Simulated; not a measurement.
# V_O (site 1) in Ba2ZrO4 (I4/mmm), charge +1, part 2 of 2

Aim: the structure, spin and electronic states of V_O (site 1) in Ba2ZrO4 (I4/mmm) with charge +1. The model is a cell of 28 host atoms with 1 O taken out.

Plane-wave PAW DFT, PBEsol; relaxation and single points of a defect supercell at fixed charge in a uniform background.

So far: Starting point; Geometry, PBEsol.

**3. Single point on the relaxed structure**

Level of this step: plane-wave PAW DFT, PBEsol; single point of a charged defect supercell on the structure relaxed with PBEsol; PAW set soft_1.

This run also reports how far each state near the gap is spread, and the spin density at the nuclei.

Contents of qp1_M1.point/input.yaml:

```yaml
crystal:
  checkpoint: "../qp1_M1.relax.run"
  host: checkpoint
total_charge: 1
basis:
  ecutwfc: 420
  xc_grid: 2
hamiltonian:
  xc: pbesol
  pseudopotentials: { kind: paw, paw: { folder: soft_1 }, xc_functional: pbe }
kpoints:
  mp_grid: { grid: [2, 2, 2], shift: [0.5, 0.5, 0.5] }
magnetization:
  spin_polarized: true
  initial_magnetization: 1
  spin_locking: { lock_magnetization: hard }
scf:
  occupations: { method: fixed }
  max_iter: 80
output:
  forces: true
  eigenvalues: true
  charged_corrections:
    epsilon: [4.51, 4.51, 4.67]
    static_epsilon: [57.83, 57.83, 21.31]
    defect_position: [0.420854, 0.420854, 0.683417]
  eigenstates: { localisation: true }
  populations: true
  efg: {}
checkpoint:
  read: "../qp1_M1.relax.run"
  write: "../qp1_M1.point.run"
  compress: false
  write_wavefunctions: false
  write_every: 100000
```

The run is started by

```console
$ dft run input.yaml --threads 4 --pin off --max-ram 15073MiB --backend cpu --events-out ev --progress --plain --runs-dir out
```

Numbers of over 12 decimals in the logs are rounded to 6 here.

What it wrote:

```text
[...]
crystal.checkpoint: the structure is that of <dir>, a `relax` run, at its step 5: its result, under pbesol at a charge of 1 e; 27 atoms read, 0 with a starting moment; crystal.structure_sha256 for this input is
Zr, Ba: output.efg is read without spin–orbit coupling, which moves field gradients at and beside such atoms by some per cent and up to a factor of two; PAW files take it under magnetization.noncollinear and magnetization.spin_orbit
[...]
Crystal: 27 atoms, lattice volume = 463.863 Å³
Basis set: ecut = 420 eV, 9053 PW (Γ), exchange–correlation on 120×120×100 points (8 copies of the dense FFT grid, shifted against one another)
Bands: 136, of which v1, the nominal top of the filled ones, is band 109 counted from 1 (108 counted from 0)
Symmetry: 1 space group operations
[...]
k-points: 4 of 8 (time reversal used)
[...]
Stability of the state it starts from, as read at its close in the collinear treatment: not read negative (Ritz values of 1 − χ₀K, real part plus size of imaginary part, from 1.1 to 1.5, by its mixing steps under no symmetry); [...]
Starting moments: Σ|m| = 1 μB on 27 of 27 sites; this step starts from the density that it was given
[...]
SCF iter   1: F=—  HF=-71886.049779 eV  |F-HF|=—  |Δ(HF+E_count)|=         —  Δρ=7.24e-7 (↑7.24e-7 ↓7.08e-7)  dr2=9.41e-9  dr2_m=4.70e-11  M=1.000 μB ∫|m|=1.017 μB  β_m=0.30  ethr=1.36e-11  ⟨swp⟩=3.5  Hψ=2700  notcnv=0
[...]
SCF iter   2: F=-71886.049779 eV  HF=-71886.049779 eV  |F-HF|=4.19e-9  |Δ(HF+E_count)|=   2.01e-9  Δρ=4.71e-7 (↑4.71e-7 ↓4.70e-7)  dr2=4.70e-9  dr2_m=2.95e-11  M=1.000 μB ∫|m|=1.017 μB  ethr=4.33e-12  ⟨swp⟩=2.2  Hψ=1766  notcnv=0
SCF 1 converged in 2 iterations: F = -71886.049779 eV  dr2 = 4.70e-9
[...]
SCF converged after 2 iterations
[...]
Magnetization: 1.0000 μB (109.0000 up, 108.0000 down)
Absolute magnetization: 1.0185 μB (∫|ρ↑−ρ↓|, with the PAW one-centre terms)
[...]
Per-site moments (μB) at R_I (Å): [(0.033298, 1.135074), (0.015860, 1.076495), (9.013229929551438e-5, 0.858184), [... 24 left out ...]
Free energy (F): -71886.049779 eV
[...]
Internal energy: -71886.049779 eV  (E = F + TS)
E sigma→0 (E₀):  -71886.049779 eV
Fermi energy:    11.394791 (↑ 11.394791, ↓ 8.926017) eV
[...]
--- Forces (eV/Å), atoms counted from 1 ---
  atom   1  Ba     0.00049034    -0.00099935    -0.00288409
  atom   2  Ba     0.00022300     0.00006755    -0.00132670
  [... 5 atoms left out ...]
  atom   8  Ba     0.00079963     0.00005207     0.00136265
  [... 3 atoms left out ...]
  atom  12  O      0.00212014     0.00170806     0.00130916
  [... 2 atoms left out ...]
  atom  15  Ba     0.00056147     0.00076106     0.00029236
  [... 4 atoms left out ...]
  atom  20  O     -0.00184212    -0.00180730     0.00061152
  [... 1 atom left out ...]
  atom  22  Ba    -0.00072839     0.00050946    -0.00525999
  atom  23  Zr    -0.00136057     0.00054795     0.00242885
  [... 2 atoms left out ...]
  atom  26  O      0.00237840    -0.00219511    -0.00108775
  atom  27  O      0.00247852    -0.00168760    -0.00087200
  max |Σ_I F_I| component: 1.61e-5 eV/Å
--- PAW observables at the nuclei: V_zz in 10²¹ V/m², potentials from the cell's mean, atoms counted from 1 ---
  atom   1  Ba V_zz =    +3.723683   η = 0.5567   by run symmetry: allowed
            electrostatic potential = -9627.033285 V   contact ρ = 2226497.771185 e/Å³   contact ρ_s (e/Å³): all electrons +4.462486, valence +4.420314
  atom   2  Ba V_zz =    -9.427889   η = 0.7398   by run symmetry: allowed
[...]
atom   8  Ba V_zz =    -9.379689   η = 0.7017   by run symmetry: allowed
[...]
atom  12  O  V_zz =    -1.460833   η = 0.4260   by run symmetry: allowed
[...]
atom  15  Ba V_zz =    -9.432696   η = 0.7124   by run symmetry: allowed
[...]
atom  20  O  V_zz =    -1.461995   η = 0.4291   by run symmetry: allowed
[...]
atom  22  Ba V_zz =    -8.945282   η = 0.6984   by run symmetry: allowed
[...]
atom  23  Zr V_zz =   +13.797675   η = 0.0354   by run symmetry: allowed
[...]
atom  26  O  V_zz =    -1.507729   η = 0.4108   by run symmetry: allowed
[...]
atom  27  O  V_zz =    -1.505867   η = 0.4062   by run symmetry: allowed
[...]
F Makov-Payne    = n/a  (the rows are of the electrons' constant alone; dft place-levels tells what screens the charge)
[...]
--- Band table (eV; the first three rows and the last of 8) ---
[...]
[... further k-points left out ...]
--- Löwdin populations: 27 sites ---
  site symbol       q [e]    m [muB]
     0     Ba      8.3267     0.1425
     1     Ba      8.2625     0.0578
  [... 5 atoms left out ...]
     7     Ba      8.2612     0.0559
  [... 3 atoms left out ...]
    11      O      6.8740     0.0042
  [... 2 atoms left out ...]
    14     Ba      8.2617     0.0566
  [... 4 atoms left out ...]
    19      O      6.8739     0.0042
  [... 1 atom left out ...]
    21     Ba      8.2584     0.0577
    22     Zr     10.9578     0.1934
  [... 2 atoms left out ...]
    25      O      6.8687     0.0031
    26      O      6.8688     0.0032
  spilling = 0.014099 (of n_electrons = 217.000000)
```

Run time: 11 s. Hardware: 4 threads of AMD EPYC 9R14 (Zen 4), shared host; peak memory 1.6 GiB.

States next to the filling edge at the first k-point, on the run's own zero (eigenstates.tsv). The participation number counts the atoms that a state is spread over, of 27; bands count from 0.

```csv
spin,band,energy (eV),occupation,participation,largest share on,share
down,102,8.482,1.00,9.0,O11,0.17
down,103,8.565,1.00,11.0,O17,0.14
down,104,8.672,1.00,6.4,O17,0.20
down,105,8.711,1.00,8.9,O18,0.16
down,106,8.850,1.00,9.8,O24,0.18
down,107,8.926,1.00,9.4,O17,0.16
down,108,12.507,0.00,13.2,Zr23,0.15
down,109,12.696,0.00,13.5,Zr23,0.14
down,110,12.953,0.00,20.6,Ba21,0.08
down,111,13.252,0.00,17.8,Zr16,0.13
down,112,13.259,0.00,16.3,Zr3,0.15
up,103,8.561,1.00,11.0,O17,0.14
up,104,8.670,1.00,6.4,O17,0.20
up,105,8.707,1.00,8.9,O10,0.16
up,106,8.846,1.00,9.9,O24,0.17
up,107,8.922,1.00,9.3,O17,0.16
up,108,11.395,1.00,9.2,Ba1,0.20
up,109,12.640,0.00,11.4,Zr3,0.14
up,110,12.833,0.00,20.4,Ba1,0.08
up,111,13.052,0.00,15.6,Ba1,0.15
up,112,13.152,0.00,20.0,Zr9,0.09
up,113,13.351,0.00,14.4,Zr23,0.15
```

Under PBEsol at the first k-point of a 2×2×2 shifted mesh, the highest filled state is spin up, spread over 9 of 27 atoms, and the lowest empty one, 1.11 eV above it, is spin down, spread over 13 of 27 atoms.

Löwdin populations of the atoms near the centre, and their excess over far atoms of the same element, which can also hold differences between inequivalent host sites (the log counts sites from 0):

```csv
atom,distance from the centre (Å),electrons,excess
Zr23,2.30,10.958,0.111
Ba1,2.69,8.327,0.102
O12,2.90,6.874,-0.089
O27,2.90,6.869,-0.094
O20,2.91,6.874,-0.089
O26,2.91,6.869,-0.094
Ba2,3.01,8.263,0.038
Ba8,3.02,8.261,0.037
```

The atoms' spheres hold 0.17 of the 1 μB, none over 0.04 μB.

Contact couplings A = (2/3) μ0 ge μB gN μN ρs / (2S h), for each element's most abundant magnetic isotope:

```csv
atom,isotope,distance from the centre (Å),contact spin density (e/Å³),A (MHz)
Ba1,137Ba,2.69,4.46,330.7
Ba22,137Ba,3.04,1.63,120.7
Ba15,137Ba,3.03,1.62,119.9
Ba8,137Ba,3.02,1.59,118.0
Ba2,137Ba,3.01,1.57,116.6
Zr23,91Zr,2.30,0.766,-47.4
O25,17O,3.81,0.151,-13.6
O24,17O,5.88,0.0882,-7.9
Ba21,137Ba,5.07,0.0984,7.3
Ba7,137Ba,4.86,0.0804,6.0
```

**4. Single point on the relaxed structure**

qp1_M1.s0/input.yaml, as its differences from qp1_M1.point/input.yaml of step 3:

```diff
@@ -7,2 +7,3 @@
   xc_grid: 2
+  precision: f64
 hamiltonian:
@@ -26,8 +27,4 @@
     defect_position: [0.420854, 0.420854, 0.683417]
-  eigenstates: { localisation: true }
-  populations: true
-  efg: {}
 checkpoint:
-  read: "../qp1_M1.relax.run"
-  write: "../qp1_M1.point.run"
+  write: "../qp1_M1.s0.run"
   compress: false
```

What it wrote:

```text
[...]
Crystal: 27 atoms, lattice volume = 463.863 Å³
Basis set: ecut = 420 eV, 9053 PW (Γ), exchange–correlation on 120×120×100 points (8 copies of the dense FFT grid, shifted against one another)
Bands: 136, of which v1, the nominal top of the filled ones, is band 109 counted from 1 (108 counted from 0)
Symmetry: 1 space group operations
[...]
k-points: 4 of 8 (time reversal used)
[...]
Starting moments: Σ|m| = 1 μB on 27 of 27 sites
[...]
SCF iter   1: F=—  HF=-71889.697961 eV  |F-HF|=—  |Δ(HF+E_count)|=         —  Δρ=3.50e-2 (↑3.50e-2 ↓3.37e-2)  dr2=1.98e1  dr2_m=4.42e-2  M=1.000 μB ∫|m|=1.029 μB  β_m=0.30  ethr=3.10e-3  ⟨swp⟩=5.0  Hψ=3920  notcnv=0  defer=196
[...]
E sigma→0 (E₀):  -71886.049779 eV
Fermi energy:    11.394778 (↑ 11.394778, ↓ 8.926018) eV
[...]
--- Forces (eV/Å), atoms counted from 1 ---
  atom   1  Ba     0.00049524    -0.00099879    -0.00289808
  atom   2  Ba     0.00021721     0.00006365    -0.00131693
  [... 5 atoms left out ...]
  atom   8  Ba     0.00080851     0.00005259     0.00138948
  [... 3 atoms left out ...]
  atom  12  O      0.00212034     0.00169657     0.00130659
  [... 2 atoms left out ...]
  atom  15  Ba     0.00055268     0.00076389     0.00030770
  [... 4 atoms left out ...]
  atom  20  O     -0.00183369    -0.00180513     0.00061290
  [... 1 atom left out ...]
  atom  22  Ba    -0.00071592     0.00050291    -0.00524568
  atom  23  Zr    -0.00136800     0.00054938     0.00244165
  [... 2 atoms left out ...]
  atom  26  O      0.00238056    -0.00218581    -0.00108737
  atom  27  O      0.00246621    -0.00168888    -0.00087530
  max |Σ_I F_I| component: 3.05e-6 eV/Å
[...]
--- Band table (eV; the first three rows and the last of 8) ---
[...]
[... further k-points left out ...]
[key lines of the parts left out:]
SCF converged after 13 iterations
Magnetization: 1.0000 μB (109.0000 up, 108.0000 down)
Free energy (F): -71886.049779 eV
```

Run time: 28 s. Hardware: 4 threads; peak memory 1.3 GiB.

Reading the cycles: dr2 is the Hartree energy of the density residual (eV), the measure of convergence; HF is the Harris–Foulkes estimate of the energy, which meets the free energy F at convergence.

The atoms' spheres hold 0.17 of the 1 μB, none over 0.04 μB.

**5. Single point**

qp1_M1.s1/input.yaml, as its differences from qp1_M1.s0/input.yaml of step 4:

```diff
@@ -6,4 +6,3 @@
   ecutwfc: 420
-  xc_grid: 2
-  precision: f64
+  xc_grid: 3
 hamiltonian:
@@ -28,3 +27,3 @@
 checkpoint:
-  write: "../qp1_M1.s0.run"
+  write: "../qp1_M1.s1.run"
   compress: false
```

What it wrote:

```text
[...]
Crystal: 27 atoms, lattice volume = 463.863 Å³
Basis set: ecut = 420 eV, 9053 PW (Γ), exchange–correlation on 180×180×150 points (27 copies of the dense FFT grid, shifted against one another)
Bands: 136, of which v1, the nominal top of the filled ones, is band 109 counted from 1 (108 counted from 0)
Symmetry: 1 space group operations
[...]
k-points: 4 of 8 (time reversal used)
[...]
Starting moments: Σ|m| = 1 μB on 27 of 27 sites
[...]
SCF iter   1: F=—  HF=-71889.697853 eV  |F-HF|=—  |Δ(HF+E_count)|=         —  Δρ=3.50e-2 (↑3.50e-2 ↓3.37e-2)  dr2=1.98e1  dr2_m=4.42e-2  M=1.000 μB ∫|m|=1.029 μB  β_m=0.30  ethr=3.10e-3  ⟨swp⟩=5.0  Hψ=3920  notcnv=0  defer=196
[...]
E sigma→0 (E₀):  -71886.049802 eV
Fermi energy:    11.394778 (↑ 11.394778, ↓ 8.926019) eV
[...]
--- Forces (eV/Å), atoms counted from 1 ---
  atom   1  Ba     0.00049541    -0.00099891    -0.00289770
  atom   2  Ba     0.00021728     0.00006352    -0.00131738
  [... 5 atoms left out ...]
  atom   8  Ba     0.00080851     0.00005251     0.00138949
  [... 3 atoms left out ...]
  atom  12  O      0.00212050     0.00169649     0.00130678
  [... 2 atoms left out ...]
  atom  15  Ba     0.00055280     0.00076394     0.00030775
  [... 4 atoms left out ...]
  atom  20  O     -0.00183361    -0.00180533     0.00061307
  [... 1 atom left out ...]
  atom  22  Ba    -0.00071595     0.00050290    -0.00524674
  atom  23  Zr    -0.00136793     0.00054927     0.00243943
  [... 2 atoms left out ...]
  atom  26  O      0.00238042    -0.00218572    -0.00108712
  atom  27  O      0.00246614    -0.00168875    -0.00087507
  max |Σ_I F_I| component: 3.42e-6 eV/Å
[...]
--- Band table (eV; the first three rows and the last of 8) ---
[...]
[... further k-points left out ...]
[key lines of the parts left out:]
SCF converged after 13 iterations
Magnetization: 1.0000 μB (109.0000 up, 108.0000 down)
Free energy (F): -71886.049802 eV
```

It took 18 s on 4 threads; peak memory 1.8 GiB.

The atoms' spheres hold 0.17 of the 1 μB, none over 0.04 μB.

**6. Single point**

qp1_M1.s2/input.yaml, as its differences from qp1_M1.s1/input.yaml of step 5:

```diff
@@ -6,3 +6,4 @@
   ecutwfc: 420
-  xc_grid: 3
+  xc_grid: 2
+  ecutrho_ratio: 6
 hamiltonian:
@@ -27,3 +28,3 @@
 checkpoint:
-  write: "../qp1_M1.s1.run"
+  write: "../qp1_M1.s2.run"
   compress: false
```

What it wrote:

```text
[...]
Crystal: 27 atoms, lattice volume = 463.863 Å³
Basis set: ecut = 420 eV, 9053 PW (Γ), exchange–correlation on 144×144×120 points (8 copies of the dense FFT grid, shifted against one another)
Bands: 136, of which v1, the nominal top of the filled ones, is band 109 counted from 1 (108 counted from 0)
Symmetry: 1 space group operations
[...]
k-points: 4 of 8 (time reversal used)
[...]
Starting moments: Σ|m| = 1 μB on 27 of 27 sites
[...]
SCF iter   1: F=—  HF=-71889.697521 eV  |F-HF|=—  |Δ(HF+E_count)|=         —  Δρ=3.50e-2 (↑3.50e-2 ↓3.37e-2)  dr2=1.98e1  dr2_m=4.42e-2  M=1.000 μB ∫|m|=1.029 μB  β_m=0.30  ethr=3.10e-3  ⟨swp⟩=5.0  Hψ=3920  notcnv=0  defer=196
[...]
E sigma→0 (E₀):  -71886.049790 eV
Fermi energy:    11.394778 (↑ 11.394778, ↓ 8.926018) eV
[...]
--- Forces (eV/Å), atoms counted from 1 ---
  atom   1  Ba     0.00049543    -0.00099893    -0.00289776
  atom   2  Ba     0.00021712     0.00006369    -0.00131753
  [... 5 atoms left out ...]
  atom   8  Ba     0.00080866     0.00005266     0.00138923
  [... 3 atoms left out ...]
  atom  12  O      0.00212049     0.00169619     0.00130676
  [... 2 atoms left out ...]
  atom  15  Ba     0.00055265     0.00076379     0.00030741
  [... 4 atoms left out ...]
  atom  20  O     -0.00183330    -0.00180528     0.00061305
  [... 1 atom left out ...]
  atom  22  Ba    -0.00071579     0.00050274    -0.00524704
  atom  23  Zr    -0.00136784     0.00054924     0.00244031
  [... 2 atoms left out ...]
  atom  26  O      0.00238036    -0.00218543    -0.00108705
  atom  27  O      0.00246585    -0.00168868    -0.00087496
  max |Σ_I F_I| component: 3.27e-6 eV/Å
[...]
--- Band table (eV; the first three rows and the last of 8) ---
[...]
[... further k-points left out ...]
[key lines of the parts left out:]
SCF converged after 13 iterations
Magnetization: 1.0000 μB (109.0000 up, 108.0000 down)
Free energy (F): -71886.049790 eV
```

Elapsed: 18 s, on 4 threads; peak memory 1.8 GiB.

The atoms' spheres hold 0.17 of the 1 μB, none over 0.04 μB.

**7. Single point on the relaxed structure**

qp1_M1.s4/input.yaml, as its differences from qp1_M1.s2/input.yaml of step 6:

```diff
@@ -7,3 +7,2 @@
   xc_grid: 2
-  ecutrho_ratio: 6
 hamiltonian:
@@ -20,2 +19,3 @@
   max_iter: 80
+  convergence: { dr2_threshold: 0.01 }
 output:
@@ -28,3 +28,3 @@
 checkpoint:
-  write: "../qp1_M1.s2.run"
+  write: "../qp1_M1.s4.run"
   compress: false
```

What it wrote:

```text
[...]
Warning: scf.convergence.dr2_threshold = 1e-2 eV is looser than this run's default, which is 1e-7 eV or tighter. The error in the forces grows as the threshold's square root, so leave the key out unless less accurate forces are enough
[...]
Crystal: 27 atoms, lattice volume = 463.863 Å³
Basis set: ecut = 420 eV, 9053 PW (Γ), exchange–correlation on 120×120×100 points (8 copies of the dense FFT grid, shifted against one another)
Bands: 136, of which v1, the nominal top of the filled ones, is band 109 counted from 1 (108 counted from 0)
Symmetry: 1 space group operations
[...]
k-points: 4 of 8 (time reversal used)
[...]
Starting moments: Σ|m| = 1 μB on 27 of 27 sites
[...]
E sigma→0 (E₀):  -71886.049204 eV
Fermi energy:    11.387235 (↑ 11.387235, ↓ 8.919985) eV
[...]
--- Forces (eV/Å), atoms counted from 1 ---
  atom   1  Ba    -0.00086903     0.00053966    -0.01934745
  atom   2  Ba    -0.00118297     0.00142819     0.01566328
  [... 5 atoms left out ...]
  atom   8  Ba     0.00176463     0.00001780     0.01773442
  [... 3 atoms left out ...]
  atom  12  O      0.00236294     0.00060999     0.00103250
  [... 2 atoms left out ...]
  atom  15  Ba     0.00060137    -0.00019548     0.01666481
  [... 4 atoms left out ...]
  atom  20  O     -0.00074788    -0.00204712     0.00030546
  [... 1 atom left out ...]
  atom  22  Ba    -0.00118027     0.00091680     0.01391887
  atom  23  Zr    -0.00144275     0.00066403     0.00552099
  [... 2 atoms left out ...]
  atom  26  O      0.00214096    -0.00123814    -0.00108293
  atom  27  O      0.00151792    -0.00144831    -0.00083401
  max |Σ_I F_I| component: 2.51e-3 eV/Å
[...]
--- Band table (eV; the first three rows and the last of 8) ---
[...]
[... further k-points left out ...]
[key lines of the parts left out:]
SCF converged after 6 iterations
Magnetization: 1.0000 μB (109.0000 up, 108.0000 down)
Free energy (F): -71886.049204 eV
```

The job ended after 15 s (4 threads; peak memory 1.6 GiB; 58 s of CPU time).

The atoms' spheres hold 0.17 of the 1 μB, none over 0.04 μB.

**8. A series in smearing width**

qp1_M1.s3/input.yaml, as its differences from qp1_M1.s4/input.yaml of step 7:

```diff
@@ -17,5 +17,4 @@
 scf:
-  occupations: { method: fixed }
+  occupations: { method: fermi_dirac, width: 0.002 }
   max_iter: 80
-  convergence: { dr2_threshold: 0.01 }
 output:
@@ -28,3 +27,3 @@
 checkpoint:
-  write: "../qp1_M1.s4.run"
+  write: "../qp1_M1.s3.run"
   compress: false
```

Single points on the same structure, on AMD EPYC 9R14 (Zen 4), shared host:

```csv
setting,threads,energy less the last (eV),largest force (eV/Å),SCF cycles,time,peak memory (GiB)
0.002,4,0.0004,0.005,12,19 s,1.7
0.1,4,0.0000,0.006,12,20 s,1.7
```

From the caveats of place-levels on the PBEsol run of this state at a 2×2×2 shifted mesh, each cut to its opening words:

- charge +1 (1 μB): the far atoms show a dipole or second moment of the defect's charge, for which the correction takes or leaves out 1.482 eV: further moments aren't read, and [...]

**9. Outcome**

| Property | Result |
| --- | --- |
| charge | +1 |
| total moment | 1.00 μB, locked in the input |
| energy gained in the first finished relaxation of this state as set up | 0.85 eV, from the randomly displaced start |
| largest displacement from the ideal sites | 0.19 Å |
| atoms nearest to the centre | Zr 2.30, Ba 2.69, O 2.90, O 2.90, O 2.91, O 2.91 Å |
| correction by place-levels, image charge and alignment (PBEsol) | -0.12 eV |
| highest filled state at the first k-point | spin up, spread over 9 of 27 atoms |
| lowest empty state at the first k-point | 1.11 eV above it, spin down, spread over 13 of 27 atoms |
| largest contact hyperfine coupling | 331 MHz (137Ba, Ba1) |

**Reading.** At charge +1 the cell relaxes by 0.85 eV from its start (a figure that depends in part on that start) in its first finished relaxation; after the last one (PBEsol) atoms stand up to 0.19 Å from the ideal sites; at the first k-point the highest filled state is spread over 9 of 27 atoms and the lowest empty one lies 1.11 eV above it. place-levels (PBEsol) holds charge +1 at 1 μB, and puts (+1/0) at 3.14 eV (with band filling) (no change of the lowest state) above the valence top, with a gap of 3.00 eV. The energy fell by 0.846 eV from the randomly displaced start; against the sites as typed, Zr23 ends farthest off, by 0.19 Å, once the mean shift is taken out. Against a neutral run at the same places, place-levels reads the difference in charge as narrow (1.19 Å where it is widest against the cell, wide from 1.38 Å); the carrier so read can be that of either run. What this leaves open: the images are only 7.3 Å apart; the static dielectric constant is over ten times the electronic one, which points to a soft mode and may be far too large; PBEsol makes the gap too small and tends to spread out bound carriers; spin–orbit coupling, which can matter with heavy atoms, is left out.

[Logs are printed without paths, hosts, clocks, repeated set-up lines and the standing remarks that a program may print on its own settings, such as how far it seeks lower states.]

[Hosts, paths, dates, database ids (printed as entryN), source tags and the programs' standing remarks are cut or masked in the printed files.]

[A defect's name tells the site on which it was built; relaxed atoms can leave that site.]

[For some hosts the program warned that the k-mesh of the response run may be too coarse for force constants and the static dielectric constant; such warnings are not shown here.]
